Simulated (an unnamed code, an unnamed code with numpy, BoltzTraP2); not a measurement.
# Strain and the band edges of Bi2Te3 (Tellurobismuthite), part 2 of 2

What does a small strain do to the gap and valleys of Bi2Te3 (Tellurobismuthite)?

unnamed code; DFT PBEsol, scalar-relativistic, plane waves, PAW.

So far. Step 5 (Strained cell: uniform, -0.5 %): The pressure is 0.27 GPa.

## Step 8: Strained cell: along z, +0.5 % (continued)

From the run's Fermi level; bands 1 to 39 are filled. Levels at the listed points:

```tsv
k1	k2	k3	band 37 (eV)	band 38 (eV)	band 39 (eV)	band 40 (eV)	band 41 (eV)	band 42 (eV)
0	0	0	-0.9703	-0.9703	-0.1298	0.1298	0.5877	0.5877
-0.2983	-0.3995	-0.3995	-0.899	-0.6613	-0.2594	0.366	0.7522	0.8333
-0.3995	-0.2983	-0.3995	-0.899	-0.6613	-0.2594	0.366	0.7522	0.8333
-0.3995	-0.3995	-0.2983	-0.899	-0.6613	-0.2594	0.366	0.7522	0.8333
0	0	0.5	-2.427	-1.029	-0.6519	0.4616	1.045	2.623
0	0.5	0	-2.427	-1.029	-0.6519	0.4616	1.045	2.623
0.5	0	0	-2.427	-1.029	-0.6519	0.4616	1.045	2.623
0	0	0	-0.9703	-0.9703	-0.1298	0.1298	0.5877	0.5877
```

## Step 9: Strained cell: along z, -0.5 %

The cell differs from the one that the last finished run ended in (a 10.526 → 10.427 Å, b 10.526 → 10.427 Å, c 10.526 → 10.427 Å, α 24.1 → 24.3°, β 24.1 → 24.3°, γ 24.1 → 24.3°).

File input.yaml:

```yaml
crystal:
  lattice:
    - [2.1929998785, 1.2661290702, 10.114838665]
    - [-2.1929998785, 1.2661290702, 10.114838665]
    - [0.0, -2.5322581403, 10.114838665]
  atoms:
    - { symbol: Bi, position: [0.3996050161, 0.3996050161, 0.3996050161] }
    - { symbol: Bi, position: [0.6003949839, 0.6003949839, 0.6003949839] }
    - { symbol: Te, position: [1.0, 0.0, 0.0] }
    - { symbol: Te, position: [0.2105675297, 0.2105675297, 0.2105675297] }
    - { symbol: Te, position: [0.7894324703, 0.7894324703, 0.7894324703] }
kpoints:
  mp_grid: { grid: [9, 9, 9] }
hamiltonian:
  xc: pbesol
scf:
  occupations: { method: gaussian, width: 0.01 }
  n_extra_bands: 7
output:
  forces: true
  stress: true
  eigenvalues: true
  eigenstates:
    kpoints:
      - [0.0, 0.0, 0.0]
      - [-0.298322902, -0.399506957, -0.399506957]
      - [-0.399506957, -0.298322902, -0.399506957]
      - [-0.399506957, -0.399506957, -0.298322902]
      - [0.0, 0.0, 0.5]
      - [0.0, 0.5, 0.0]
      - [0.5, 0.0, 0.0]
      - [0.0, 0.0, 0.0]
  write_potential: true
  volumetric_format: npy
relax:
  adjacent_minimum: "off"
  f_tol: 0.002
  max_steps: 30
```

The run is started by

```console
$ dft run input.yaml --threads 4 --pin off --max-ram 16384MiB --backend cpu --events-out ev --progress --plain --runs-dir out
```

It took 40 s on 4 threads of Arm Neoverse V2, shared host; peak memory 0.82 GiB; 2.6 min of CPU time.

From the run's Fermi level; bands 1 to 39 are filled. Levels at the listed points:

```tsv
k1	k2	k3	band 37 (eV)	band 38 (eV)	band 39 (eV)	band 40 (eV)	band 41 (eV)	band 42 (eV)
0	0	0	-0.986	-0.986	-0.1087	0.1087	0.5402	0.5402
-0.2983	-0.3995	-0.3995	-0.9109	-0.6612	-0.2511	0.3483	0.7072	0.8002
-0.3995	-0.2983	-0.3995	-0.9109	-0.6612	-0.2511	0.3483	0.7072	0.8002
-0.3995	-0.3995	-0.2983	-0.9109	-0.6612	-0.2511	0.3483	0.7072	0.8002
0	0	0.5	-2.484	-1.021	-0.6131	0.4491	0.9943	2.647
0	0.5	0	-2.484	-1.021	-0.6131	0.4491	0.9943	2.647
0.5	0	0	-2.484	-1.021	-0.6131	0.4491	0.9943	2.647
0	0	0	-0.986	-0.986	-0.1087	0.1087	0.5402	0.5402
```

## Step 10: Deformation potentials

Levels of different cells share no zero. Differences between bands need none; single edges are taken against a deep semicore band.

This step: DFT PBEsol, scalar-relativistic, plane waves, PAW (unnamed code with numpy post-processing).

Numbers from this step:

```yaml
modulus_for_uniform_scaling_voigt: 33.2 GPa
conduction_volume_potential: -4.114 eV, from the deepest semicore band
valence_volume_potential: -4.906 eV, from the deepest semicore band
longitudinal_constants: 70.2, 70.2, 37.3 GPa, along x, y and z of the run's Cartesian frame, ions relaxed
effective_acoustic_potentials: 4.36, 4.81 eV, electrons and holes, as the scattering model takes them: the volume part, with a shear part where a uniaxial potential or b and d were obtained; below cubic symmetry the r.m.s. over the strain directions that were run, each counted once
bulk_modulus: 30.7 GPa
volume_deformation_potential_of_the_gap: 0.792 eV, dE_gap/dlnV
pressure_coefficient_of_the_gap: -68.3 meV/GPa
```

Central differences at +-0.005; hydro per unit volume strain; mean over a degenerate set; potential at the nuclei: smooth potential under a Gaussian of 0.2 Å, mean over atoms; neither reference gives absolute potentials. Deformation, by row:

```tsv
strain	band	point	kx (Å⁻¹)	ky (Å⁻¹)	kz (Å⁻¹)	dE/d(strain), from the electrostatic potential at the nuclei (eV)	the same from the deepest semicore band (eV)	lowest branch less the mean (eV)	highest branch less the mean (eV)
hydro	conduction	Γ	0	0	0	-	-4.114	-	-
hydro	conduction	(0.3,0.4,0.4)	0.145	0.084	-0.226	-	-3.559	-	-
hydro	conduction	L	0	0.827	-0.103	-	-1.622	-	-
hydro	valence	Γ	0	0	0	-	-4.906	-	-
xx	conduction	Γ	0	0	0	-	-6.17	-	-
xx	conduction	(0.3,0.4,0.4)	0.145	0.084	-0.226	-	-3.944	-	-
xx	conduction	(0.3,0.4,0.4)	0	-0.167	-0.226	-	-7.667	-	-
xx	conduction	L	0	0.827	-0.103	-	-7.558	-	-
xx	conduction	L	0.716	-0.414	-0.103	-	0.776	-	-
xx	valence	Γ	0	0	0	-	-5.295	-	-
zz	conduction	Γ	0	0	0	-	-0.048	-	-
zz	conduction	(0.3,0.4,0.4)	0.145	0.084	-0.226	-	-0.386	-	-
zz	conduction	L	0	0.827	-0.103	-	-0.902	-	-
zz	valence	Γ	0	0	0	-	-4.268	-	-
```

One per cent more volume, by uniform scaling, moves the gap of 0.24 eV by +8 meV.

## Step 11: Outcome

| Property | Result |
| --- | --- |
| modulus for uniform scaling (Voigt) | 33.2 GPa |
| conduction volume potential | -4.114 eV, from the deepest semicore band |
| valence volume potential | -4.906 eV, from the deepest semicore band |
| longitudinal constants | 70.2, 70.2, 37.3 GPa, along x, y and z of the run's Cartesian frame, ions relaxed |
| effective acoustic potentials | 4.36, 4.81 eV, electrons and holes, as the scattering model takes them: the volume part, with a shear part where a uniaxial potential or b and d were obtained; below cubic symmetry the r.m.s. over the strain directions that were run, each counted once |
| bulk modulus | 30.7 GPa |
| volume deformation potential of the gap | 0.792 eV, dE_gap/dlnV |
| pressure coefficient of the gap | -68.3 meV/GPa |

The gap changes by 0.79 eV per unit of uniform volume strain, and by -68 meV per GPa of hydrostatic pressure. Uniform shrinking of the cell narrows the gap. Pressure strains the axes unevenly, so the pressure coefficient follows from the strain along each axis and is not the volume potential over the bulk modulus. Differences between bands need no reference. Shifts of a single edge depend on the reference, and the one used here is not absolute. Spin–orbit coupling is left out, which can shift and split bands of the heavier elements. If the crystal is layered, the relaxed spacing and all that follows from it lack the dispersion forces that bind the layers. Below cubic symmetry pressure strains the axes unequally, so the pressure coefficient is built from the potentials along the axes and differs from −a/B.

Computed beside measured:

```
                 quantity  measured           PBEsol
band gap (least gap) (eV)      0.14  0.24 (+0.10 eV)
```

Measured values from pmc:11014947 (2024).

How well it matches: The band gap is off by +0.10 eV. An optical gap can lie under the band gap by the exciton's binding. Spin-orbit coupling, left out here, can change the gap with such heavy elements. Zero-point and thermal motion shift the measured gap.

[Launcher and loader lines and one remark on files are left out of these logs.]

[Logs are printed without paths, hosts, clocks, repeated set-up lines and the standing remarks that a program may print on its own settings, such as how far it seeks lower states.]

[Hosts, paths, dates, database ids (printed as entryN), source tags and the programs' standing remarks are cut or masked in the printed files.]
